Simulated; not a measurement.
## SmCu (Pm-3m): the cell at rest

Aim: bring SmCu (Pm-3m) to small forces and stress, as phonons need.

Main program and level: unnamed code; DFT LDA, scalar-relativistic, plane waves, PAW.

In doubt: a part-filled 4f shell, where there is one, can sit in one of many states (steps 2, 3, 4, 6, 7, 8), so energies may not be the lowest and differences between runs may mislead; derivatives with an open 4f shell can jump between states (steps 2, 3, 4, 6, 7, 8), which bears on forces and vibrations; warnings of the run leave room for a lower electronic state (step 3), so energies may not be the lowest and differences between runs may mislead.

## 1. Set-up

It takes space group Pm-3m (No. 221, cubic). The conventional cell has a = 3.522 Å, b = 3.522 Å, c = 3.522 Å, α = 90.00°, β = 90.00°, γ = 90.00°. Nearest to Sm lie 8 Cu at 3.05 Å. Cu has 8 Sm at 3.05 Å nearest. Farther neighbours are not listed.

## 2. A magnetic order at the starting cell, 2 atoms

Phonons depend on the magnetic state, so simple orders are compared first, at the starting cell. This run starts ferromagnetic.

The input, input.yaml:

```yaml
crystal:
  lattice:
    - [3.52157544, 0.0, 0.0]
    - [0.0, 3.52157544, 0.0]
    - [0.0, 0.0, 3.52157544]
  atoms:
    - { symbol: Sm, position: [0.5, 0.5, 0.5], spin: 5.0 }
    - { symbol: Cu, position: [0.0, 0.0, 0.0] }
kpoints:
  mp_grid: { grid: [8, 8, 8] }
hamiltonian:
  xc: lda
scf:
  occupations: { method: gaussian, width: 0.05 }
  max_iter: 100
output:
  forces: true
  stress: true
  eigenvalues: true
  populations: true
magnetization:
  spin_polarized: true
```

On the command line:

```sh
> dft run input.yaml --threads 8 --pin off --max-ram 14336MiB --backend cpu --events-out ev --progress --plain --runs-dir out
```

Numbers of over 12 decimals in the logs are rounded to 6 here.

Output:

```text
[...]
k-point 2 ↑: bands = [... 14 lower, 12.9143, 13.1275, 13.1275, 13.1325, 13.1387, 13.1922, 13.1922, 13.6757, ... 3 higher]
  k-point 34 ↓: bands = [... 14 lower, 12.1012, 12.1012, 13.9466, 16.7887, 16.7887, 16.7887, 16.8392, 16.8392, ... 3 higher]
--- Löwdin populations: 2 sites ---
  site symbol       q [e]    m [muB]
     0     Sm     16.4084     6.0290
     1     Cu     18.5199    -0.0026
  spilling = 0.002050 (of n_electrons = 35.000000)
[key lines of the parts left out:]
SCF converged after 22 iterations
Magnetization: 6.0476 μB (20.5238 up, 14.4762 down)
Free energy (F): -14604.172775 eV
Fermi energy:    13.262846 eV
P = ⅓ Tr σ = -3.2806 GPa (-32.806 kbar)
```

Elapsed: 5.3 s, on 8 threads of Arm Neoverse N1, shared host; peak memory 0.43 GiB; 33 s of CPU time.

This step gave:

* magnetization: 6.048 μB
* absolute magnetization: 6.056 μB
* site moments: 5.655, 0.08577 μB
* pressure: -3.281 GPa
* volume per atom: 21.84 Å³
* gap on the k-mesh: 0 eV

The cell carries a net spin moment of 6.05 μB and an absolute one of 6.06 μB.

## 3. A magnetic order at the starting cell, 4 atoms

Phonons depend on the magnetic state, so simple orders are compared first, at the starting cell. This run starts antiferromagnetic, q = (0.5, 0.5, 0.5).

System of this step: SmCu (Pm-3m). Symmetry: Pm-3m, No. 221, cubic system. Conventional cell: a = 3.522 Å, b = 3.522 Å, c = 3.522 Å, α = 90.00°, β = 90.00°, γ = 90.00°. Sm has 8 Cu at 3.05 Å nearest. Nearest to Cu lie 8 Sm at 3.05 Å. Farther neighbours are not listed.

input.yaml, the sections that differ from step 2:

```yaml
crystal:
  lattice:
    - [3.52157544, 3.52157544, 0.0]
    - [3.52157544, 0.0, 3.52157544]
    - [3.52157544, 0.0, -3.52157544]
  atoms:
    - { symbol: Sm, position: [0.5, 0.25, 0.75], spin: 5.0 }
    - { symbol: Sm, position: [0.5, 0.75, 0.25], spin: -5.0 }
    - { symbol: Cu, position: [0.0, 0.0, 0.0] }
    - { symbol: Cu, position: [0.0, 0.5, 0.5] }
# kpoints, hamiltonian, scf, output, magnetization: as in step 2
```

Output:

```text
Warning: where an SCF of this run starts from atoms to list the orders of its open shells, Sm (site 0, from 0) starts with 5.22 μB on its 4f shell, in the place of the 5.00 μB that the deck gives it: an open f shell starts with all that it can hold by Hund's first rule. To start from spheres of the given moment, type scf.initial_density.shell_occupations: []
[...]
k-point 28 ↓: bands = [... 31 lower, 13.0824, 13.1365, 13.1365, 13.1873, 13.1873, 13.3157, 15.0107, 15.2093, ... 10 higher]
--- Löwdin populations: 4 sites ---
  site symbol       q [e]    m [muB]
     0     Sm     16.4237     5.8064
     1     Sm     16.4237    -5.8063
     2     Cu     18.5019     0.0000
     3     Cu     18.5019     0.0000
  spilling = 0.002126 (of n_electrons = 70.000000)
[key lines of the parts left out:]
SCF converged after 24 iterations
Magnetization: 0.0000 μB (35.0000 up, 35.0000 down)
Free energy (F): -29208.280053 eV
Fermi energy:    13.223442 eV
P = ⅓ Tr σ = -3.5098 GPa (-35.098 kbar)
```

Elapsed: 20 s, on 8 threads; peak memory 0.64 GiB; 2.3 min of CPU time.

This step gave:

```yaml
absolute_magnetization: 11.40 μB
site_moments: 5.561, -5.561, -3.35e-8, -3.35e-8 μB
pressure: -3.510 GPa
```

The cell carries a net spin moment of 0.00 μB and an absolute one of 11.40 μB, so the moments cancel.

## 4. A magnetic order at the starting cell, 4 atoms (run 2)

Phonons depend on the magnetic state, so simple orders are compared first, at the starting cell. This run starts antiferromagnetic, q = (0, 0, 0.5).

input.yaml, the sections that differ from step 3:

```yaml
crystal:
  lattice:
    - [3.52157544, 0.0, 0.0]
    - [0.0, 3.52157544, 0.0]
    - [0.0, 0.0, 7.04315088]
  atoms:
    - { symbol: Sm, position: [0.5, 0.5, 0.25], spin: 5.0 }
    - { symbol: Sm, position: [0.5, 0.5, 0.75], spin: -5.0 }
    - { symbol: Cu, position: [0.0, 0.0, 0.0] }
    - { symbol: Cu, position: [0.0, 0.0, 0.5] }
kpoints:
  mp_grid: { grid: [8, 8, 4] }
# hamiltonian, scf, output, magnetization: as in step 3
```

Output:

```text
[...]
Crystal: 4 atoms, lattice volume = 87.346 Å³
Basis set: ecut = 420 eV, 1699 PW (Γ)
Bands: 49, of which v1, the nominal top of the filled ones, is band 35 counted from 1 (34 counted from 0)
Symmetry: 16 space group operations
[...]
k-points: 45 of 256
[...]
k-point 44 ↓: bands = [... 31 lower, 12.8755, 12.8839, 13.0296, 13.0296, 13.0655, 13.2500, 13.5919, 13.5919, ... 10 higher]
--- Löwdin populations: 4 sites ---
  site symbol       q [e]    m [muB]
     0     Sm     16.4168     5.9420
     1     Sm     16.4168    -5.9420
     2     Cu     18.5116     0.0000
     3     Cu     18.5116     0.0000
  spilling = 0.002046 (of n_electrons = 70.000000)
[key lines of the parts left out:]
SCF converged after 26 iterations
Magnetization: 0.0000 μB (35.0000 up, 35.0000 down)
Free energy (F): -29208.368239 eV
Fermi energy:    13.183775 eV
P = ⅓ Tr σ = -3.7275 GPa (-37.275 kbar)
```

The job ended after 23 s (8 threads; peak memory 0.72 GiB; 2.7 min of CPU time).

The cell carries a net spin moment of 0.00 μB and an absolute one of 11.76 μB, so the moments cancel.

## 5. The orders compared

An antiferromagnetic start is carried into the relaxation if it ends more than 3 meV per atom below the ferromagnetic start.

Numbers from this step:

```yaml
start_carried_on: antiferromagnetic, q = (0, 0, 0.5)
```

Orders, by row:

| starting order | atoms | energy from the first start (meV/atom) | largest moment (μB) | gap on mesh (eV) | net moment of the cell (μB) | order kept |
| --- | --- | --- | --- | --- | --- | --- |
| ferromagnetic | 2 | 0 | 5.65 | 0 | 6.05 | yes |
| antiferromagnetic, q = (0.5, 0.5, 0.5) | 4 | 17.5 | 5.56 | 0 | 0 | yes |
| antiferromagnetic, q = (0, 0, 0.5) | 4 | -6.4 | 5.61 | 0 | 0 | yes |

The start carried on is the antiferromagnetic, q = (0, 0, 0.5) one.

## 6. Probe on a coarse mesh

First a cheap look: the gap decides the mesh and the occupations, the pressure tells how far the cell has to move.

Edit input.yaml of step 4 so:

```diff
@@ -11,3 +11,3 @@
 kpoints:
-  mp_grid: { grid: [8, 8, 4] }
+  mp_grid: { grid: [6, 6, 4] }
 hamiltonian:
@@ -15,4 +15,4 @@
 scf:
-  occupations: { method: gaussian, width: 0.05 }
-  max_iter: 100
+  occupations: { method: gaussian, width: 0.1 }
+  lower_state_search: "off"
 output:
```

Output:

```text
[...]
band count auto-derived: 49, from the close of a first SCF at 48 (N_el = 70.0; filled up to band 35; 48 by the electrons, moments and atoms)
[...]
Crystal: 4 atoms, lattice volume = 87.346 Å³
Basis set: ecut = 420 eV, 1699 PW (Γ)
[...]
k-point 29 ↓: bands = [... 31 lower, 12.8740, 12.9308, 13.0604, 13.0604, 13.1057, 13.2690, 13.6029, 13.6029, ... 10 higher]
--- Löwdin populations: 4 sites ---
  site symbol       q [e]    m [muB]
     0     Sm     16.4230     5.9369
     1     Sm     16.4230    -5.9369
     2     Cu     18.5044     0.0000
     3     Cu     18.5044     0.0000
  spilling = 0.002074 (of n_electrons = 70.000000)
[key lines of the parts left out:]
SCF converged after 22 iterations (20 of them on 48 bands)
Magnetization: 0.0000 μB (35.0000 up, 35.0000 down)
Free energy (F): -29208.377634 eV
Fermi energy:    13.230595 eV
P = ⅓ Tr σ = -3.8539 GPa (-38.539 kbar)
```

Run time: 6.2 s. Hardware: 8 threads; peak memory 0.65 GiB.

Numbers from this step:

| Property | Result |
| --- | --- |
| site moments | 5.612, -5.612, 1.38e-16, -1.25e-16 μB |
| pressure | -3.854 GPa |

The coarse mesh shows no gap and a pressure of -3.9 GPa.

## 7. Relaxation

Harmonic phonons are second derivatives at a point where the forces vanish, and they are wanted at zero stress, so atoms and cell are relaxed first.

input.yaml, the sections that differ from step 6:

```yaml
crystal:
  lattice:
    - [3.52157544, 0.0, 0.0]
    - [0.0, 3.52157544, 0.0]
    - [0.0, 0.0, 7.04315088]
  atoms:
    - { symbol: Sm, position: [0.5, 0.5, 0.25], spin: 6.17 }
    - { symbol: Sm, position: [0.5, 0.5, 0.75], spin: -6.17 }
    - { symbol: Cu, position: [0.0, 0.0, 0.0] }
    - { symbol: Cu, position: [0.0, 0.0, 0.5] }
kpoints:
  mp_grid: { grid: [12, 12, 6] }
scf:
  occupations: { method: gaussian, width: 0.1 }
relax:
  adjacent_minimum: "off"
  f_tol: 0.005
  max_steps: 80
  cell: { stress_tol: 0.05 }
# hamiltonian, output, magnetization: as in step 6
```

Output:

```text
[...]
Crystal: 4 atoms, lattice volume = 87.346 Å³
Basis set: ecut = 420 eV, 1699 PW (Γ)
Bands: 50, of which v1, the nominal top of the filled ones, is band 35 counted from 1 (34 counted from 0)
[... 1 set-up line as in the run before ...]
[...]
k-points: 112 of 864
[...]
Starting moments: Σ|m| = 12.34 μB on 2 of 4 sites
[...]
SCF iter   1: F=—  HF=-29211.943218 eV  |F-HF|=—  |Δ(HF+E_count)|=         —  Δρ=1.63e-1 (↑1.63e-1 ↓1.63e-1)  dr2=7.13e1  dr2_m=1.61e-1  M=0.000 μB ∫|m|=11.641 μB  β_m=0.30  ethr=3.10e-3  ⟨swp⟩=5.5  Hψ=20419  notcnv=0
[...]
SCF iter  16: F=-29208.403048 eV  HF=-29208.403048 eV  |F-HF|=1.51e-8  |Δ(HF+E_count)|=   7.73e-9  Δρ=2.99e-6 (↑2.99e-6 ↓2.99e-6)  dr2=1.39e-8  dr2_m=3.69e-9  M=0.000 μB ∫|m|=11.752 μB  ethr=5.42e-12  ⟨swp⟩=9.8  Hψ=27906  notcnv=0
SCF 1 converged in 16 iterations: F = -29208.403048 eV  dr2 = 1.39e-8
[...]
relax step   1: F+E_penalty+E_count = -29208.40304834 eV  Δ(F+E_penalty+E_count) = +0.000e0 eV  max|allowed force component| = 6.232e-29 eV/Å  Δτ_max = 0.0000 Å  P = -3.729 GPa  Ω = 87.346 Å³  (16 SCF iters, dr2 threshold 1.00e-7 eV, accepted)
Crystal: 4 atoms, lattice volume = 79.814 Å³
Basis set: ecut = 420 eV, 1555 PW (Γ)
[...]
SCF iter  14: F=-29208.478653 eV  HF=-29208.478653 eV  |F-HF|=1.25e-7  |Δ(HF+E_count)|=   3.29e-8  Δρ=9.12e-6 (↑9.12e-6 ↓9.12e-6)  dr2=1.21e-7  dr2_m=3.11e-8  M=0.000 μB ∫|m|=11.700 μB  ethr=2.95e-11  ⟨swp⟩=6.6  Hψ=23554  notcnv=0
SCF 2 converged in 14 iterations: F = -29208.478653 eV  dr2 = 1.21e-7
relax step   2: F+E_penalty+E_count = -29208.47865314 eV  Δ(F+E_penalty+E_count) = -7.560e-2 eV  max|allowed force component| = 5.680e-29 eV/Å  Δτ_max = 0.0000 Å  P = +1.167 GPa  Ω = 79.814 Å³  energy of the carried Pulay correction = +3.364e-3 eV  (14 SCF iters, dr2 threshold 4.00e-7 eV, accepted)
Crystal: 4 atoms, lattice volume = 81.436 Å³
Basis set: ecut = 420 eV, 1595 PW (Γ)
[...]
SCF iter  10: F=-29208.484065 eV  HF=-29208.484065 eV  |F-HF|=2.76e-9  |Δ(HF+E_count)|=  2.51e-10  Δρ=1.44e-6 (↑1.44e-6 ↓1.44e-6)  dr2=2.11e-9  dr2_m=7.10e-10  M=0.000 μB ∫|m|=11.721 μB  ethr=6.11e-11  ⟨swp⟩=2.7  Hψ=17259  notcnv=0
SCF 3 converged in 10 iterations: F = -29208.484065 eV  dr2 = 2.11e-9
relax step   3: F+E_penalty+E_count = -29208.48406465 eV  Δ(F+E_penalty+E_count) = -5.412e-3 eV  max|allowed force component| = 5.108e-29 eV/Å  Δτ_max = 0.0000 Å  P = -0.119 GPa  Ω = 81.436 Å³  energy of the carried Pulay correction = +2.615e-3 eV  (10 SCF iters, dr2 threshold 4.00e-7 eV, accepted)
[...]
relax step   4: F+E_penalty+E_count = -29208.48464451 eV  Δ(F+E_penalty+E_count) = -5.799e-4 eV  max|allowed force component| = 2.524e-29 eV/Å  Δτ_max = 0.0000 Å  P = -0.040 GPa  Ω = 81.318 Å³  energy of the carried Pulay correction = +2.669e-3 eV  (9 SCF iters, dr2 threshold 1.24e-7 eV, accepted)
[...]
relax step   5: F+E_penalty+E_count = -29208.48487329 eV  Δ(F+E_penalty+E_count) = -2.288e-4 eV  max|allowed force component| = 9.861e-32 eV/Å  Δτ_max = 0.0000 Å  P = -0.002 GPa  Ω = 81.254 Å³  energy of the carried Pulay correction = +2.699e-3 eV  (10 SCF iters, dr2 threshold 2.34e-8 eV, accepted)
[...]
SCF iter  10: F=-29208.482303 eV  HF=-29208.482303 eV  |F-HF|=7.28e-12  |Δ(HF+E_count)|=  3.64e-11  Δρ=4.37e-8 (↑4.37e-8 ↓4.37e-8)  dr2=2.98e-12  dr2_m=4.90e-13  M=0.000 μB ∫|m|=11.730 μB  ethr=1.00e-12  ⟨swp⟩=3.7  Hψ=20206  notcnv=0
SCF 6 converged in 10 iterations: F = -29208.482303 eV  dr2 = 2.98e-12
relax step   6: F+E_penalty+E_count = -29208.48230306 eV  Δ(F+E_penalty+E_count) = +2.570e-3 eV  max|allowed force component| = 5.073e-29 eV/Å  Δτ_max = 0.0000 Å  P = -0.009 GPa  Ω = 81.254 Å³  stress off target by 2.11e-2 GPa  SCF on the basis re-selected at this cell (its energy is not comparable with the rows above)  (10 SCF iters)
basis re-selected at this cell: Δ(F+E_penalty+E_count) = +2.570e-3 eV, ΔP = -0.007 GPa vs the last step (what re-selecting the basis moved, of the pressure what is left beyond the Pulay correction that the steps carried, after the strain that the cell walked since its last selection, with what the two solves' SCF thresholds leave and, on support functions, any second-order correction that the steps lacked; it is no m [...]
SCF converged after 10 iterations
Magnetization: 0.0000 μB (35.0000 up, 35.0000 down)
Absolute magnetization: 11.7437 μB (∫|ρ↑−ρ↓|, with the PAW one-centre terms)
[...]
Per-site moments (μB) at R_I (Å): [(5.583048, 1.228307), (-5.583048, 1.228307), (6.649175115604214e-17, 1.228307), (-5.2620895346230846e-17, 1.228307)]
Free energy (F): -29208.482303 eV
[...]
Internal energy: -29208.393098 eV  (E = F + TS)
E sigma→0 (E₀):  -29208.437701 eV
Entropy (-TS):   -0.089205 eV (-22.301 meV/atom)
Fermi energy:    14.427218 eV
[...]
--- Stress (GPa, compression-positive) ---
       -0.021066       0.000000       0.000000
        0.000000      -0.021066       0.000000
        0.000000       0.000000       0.014145
  P = ⅓ Tr σ = -0.0093 GPa (-0.093 kbar)
--- Band table (eV; the first three rows and the last of 224) ---
  k-point 0 ↑: bands = [... 31 lower, 14.3042, 14.3042, 14.3356, 14.3775, 14.3775, 14.8628, 15.3613, 15.6311, ... 11 higher]
  k-point 1 ↑: bands = [... 31 lower, 14.3032, 14.3032, 14.3356, 14.3743, 14.3743, 14.8661, 15.3855, 15.6311, ... 11 higher]
  k-point 2 ↑: bands = [... 31 lower, 14.3010, 14.3354, 14.3684, 14.3684, 14.4761, 14.8727, 15.3715, 15.6310, ... 11 higher]
  k-point 111 ↓: bands = [... 31 lower, 14.0112, 14.0574, 14.2465, 14.2465, 14.3102, 14.4824, 14.8284, 14.8284, ... 11 higher]
--- Relaxed structure (5 steps of the walk, 5 accepted, 1 SCFs on fresh bases) ---
  F+E_penalty+E_count = -29208.48230306 eV   max|allowed force component| = 5.073e-29 eV/Å   (the final SCF, on the basis selected at the relaxed cell)
  cell:  # Å, volume = 81.2535 Å³
    - [3.404629, 0, 0.0]
    - [0, 3.404629, 0.0]
    - [0.0, 0.0, 7.009751]
  atoms:
    - { symbol: Sm, position: [0.5, 0.5, 0.25] }
    - { symbol: Sm, position: [0.5, 0.5, 0.75] }
    - { symbol: Cu, position: [0, 0, 0.0] }
    - { symbol: Cu, position: [0, 0, 0.5] }
--- Löwdin populations: 4 sites ---
  site symbol       q [e]    m [muB]
     0     Sm     16.4843     5.9302
     1     Sm     16.4843    -5.9302
     2     Cu     18.4476    -0.0000
     3     Cu     18.4476    -0.0000
  spilling = 0.001947 (of n_electrons = 70.000000)
```

Wall time 80 s (8 threads); peak memory 1.1 GiB; 9.7 min of CPU time.

Step by step:

| step | energy less that of the first step (eV) | largest force component (eV/Å) | pressure (GPa) | volume (Å³) |
| --- | --- | --- | --- | --- |
| 1 | 0.0000 | 0.0000 | -3.73 | 87.35 |
| 2 | -0.0756 | 0.0000 | 1.17 | 79.81 |
| 3 | -0.0810 | 0.0000 | -0.12 | 81.44 |
| 4 | -0.0816 | 0.0000 | -0.04 | 81.32 |
| 5 | -0.0818 | 0.0000 | 0.00 | 81.25 |
| 6* | -0.0793 | 0.0000 | -0.01 | 81.25 |

Relaxation steps marked * repeat the geometry before them on a plane-wave basis chosen anew for their cell, so energy and pressure can jump there.

The run keeps the 16 symmetry operations that it works with, so distortions that break them were not tested.

| cell as run | before | after | change |
| --- | --- | --- | --- |
| a (Å) | 3.522 | 3.405 | -3.3 % |
| b (Å) | 3.522 | 3.405 | -3.3 % |
| c (Å) | 7.043 | 7.010 | -0.5 % |
| volume (Å³/atom) | 21.84 | 20.31 | -7.0 % |

The relaxed structure:

```xyz
4
Lattice="3.4046 0.0000 0.0000 0.0000 3.4046 0.0000 0.0000 0.0000 7.0098" Properties=species:S:1:pos:R:3 pbc="T T T"
Sm    1.7023    1.7023    1.7524
Sm    1.7023    1.7023    5.2573
Cu    0.0000    0.0000    0.0000
Cu    0.0000    0.0000    3.5049
```

Numbers from this step:

```yaml
absolute_magnetization: 11.74 μB
site_moments: 5.583, -5.583, 6.65e-17, -5.26e-17 μB
pressure: -0.009329 GPa
volume_per_atom: 20.31 Å³
```

In this step the volume went from 21.84 to 20.31 Å³/atom.

## 8. Tight relaxation

Phonons need a cell at rest on their own settings, so the relaxation is repeated with tight tolerances on forces and stress on the k mesh and occupations of the first response run.

input.yaml, the sections that differ from step 7:

```yaml
crystal:
  lattice:
    - [3.4046288042, 0.0, 0.0]
    - [0.0, 3.4046288042, 0.0]
    - [0.0, 0.0, 7.0097513955]
  atoms:
    - { symbol: Sm, position: [0.5, 0.5, 0.25], spin: 6.14 }
    - { symbol: Sm, position: [0.5, 0.5, 0.75], spin: -6.14 }
    - { symbol: Cu, position: [0.0, 0.0, 0.0] }
    - { symbol: Cu, position: [0.0, 0.0, 0.5] }
scf:
  occupations: { method: gaussian, width: 0.15 }
relax:
  adjacent_minimum: "off"
  f_tol: 0.001
  max_steps: 60
  cell: { stress_tol: 0.01 }
# kpoints, hamiltonian, output, magnetization: as in step 7
```

Output:

```text
[...]
Crystal: 4 atoms, lattice volume = 81.254 Å³
Basis set: ecut = 420 eV, 1595 PW (Γ)
Bands: 50, of which v1, the nominal top of the filled ones, is band 35 counted from 1 (34 counted from 0)
[... 1 set-up line as in the run before ...]
[...]
k-points: 112 of 864
[...]
atoms:
    - { symbol: Sm, position: [0.5, 0.5, 0.25] }
    - { symbol: Sm, position: [0.5, 0.5, 0.75] }
    - { symbol: Cu, position: [0, 0, 0.0] }
    - { symbol: Cu, position: [0, 0, 0.5] }
--- Löwdin populations: 4 sites ---
  site symbol       q [e]    m [muB]
     0     Sm     16.4832     5.9207
     1     Sm     16.4832    -5.9207
     2     Cu     18.4487     0.0000
     3     Cu     18.4487     0.0000
  spilling = 0.001947 (of n_electrons = 70.000000)
[key lines of the parts left out:]
SCF converged after 8 iterations
Magnetization: 0.0000 μB (35.0000 up, 35.0000 down)
Free energy (F): -29208.539061 eV
Fermi energy:    14.411795 eV
P = ⅓ Tr σ = -0.0001 GPa (-0.001 kbar)
```

Elapsed: 52 s, on 8 threads; peak memory 1 GiB.

Little changed from the start: no atom moved by 0.005 Å and no cell edge by 0.1 %.

Numbers from this step:

```
absolute magnetization : 11.73 μB
site moments           : 5.580, -5.580, 9.78e-17, -8.42e-17 μB
pressure               : -1.21e-4 GPa
volume per atom        : 20.35 Å³
```

The forces vanish by symmetry and the pressure is 0.000 GPa, within the tolerances set. The cell now holds 20.35 Å³/atom. Within 0.01 Å the structure now has space group P4/mmm, not the Pm-3m of the start.

## 9. Summary of results

```json
{
  "space group after relaxation (within 0.01 Å)": "P4/mmm",
  "lattice constant a": "3.407 Å",
  "lattice constant b": "3.407 Å",
  "lattice constant c": "3.507 Å",
  "volume per atom": "20.4 Å³"
}
```

What this shows: The forces vanish by symmetry and the pressure is 0.000 GPa, within the tolerances set. The cell now holds 20.35 Å³/atom. Within 0.01 Å the structure now has space group P4/mmm, not the Pm-3m of the start. The relaxation keeps the symmetry of its start, so it says nothing on stability against lower symmetry. The magnetic order is imposed (antiferromagnetic, q = (0, 0, 0.5), in the reciprocal basis of the primitive cell) and the runs use its cell of 4 atoms, a multiple of the chemical cell, so that Γ here also holds zone-boundary modes of the chemical cell; it can lower the symmetry of the database entry. The magnetic state is the one that the run reached from its starting moments; a lower one was not ruled out. The 4f shell is treated without a U, so valence and screening may be off. Spin-orbit coupling is left out, which can matter for the heavy elements here.

[Logs are printed without paths, hosts, clocks, repeated set-up lines and the standing remarks that a program may print on its own settings, such as how far it seeks lower states.]

[Hosts, paths, dates, database ids (printed as entryN), source tags and the programs' standing remarks are cut or masked in the printed files.]
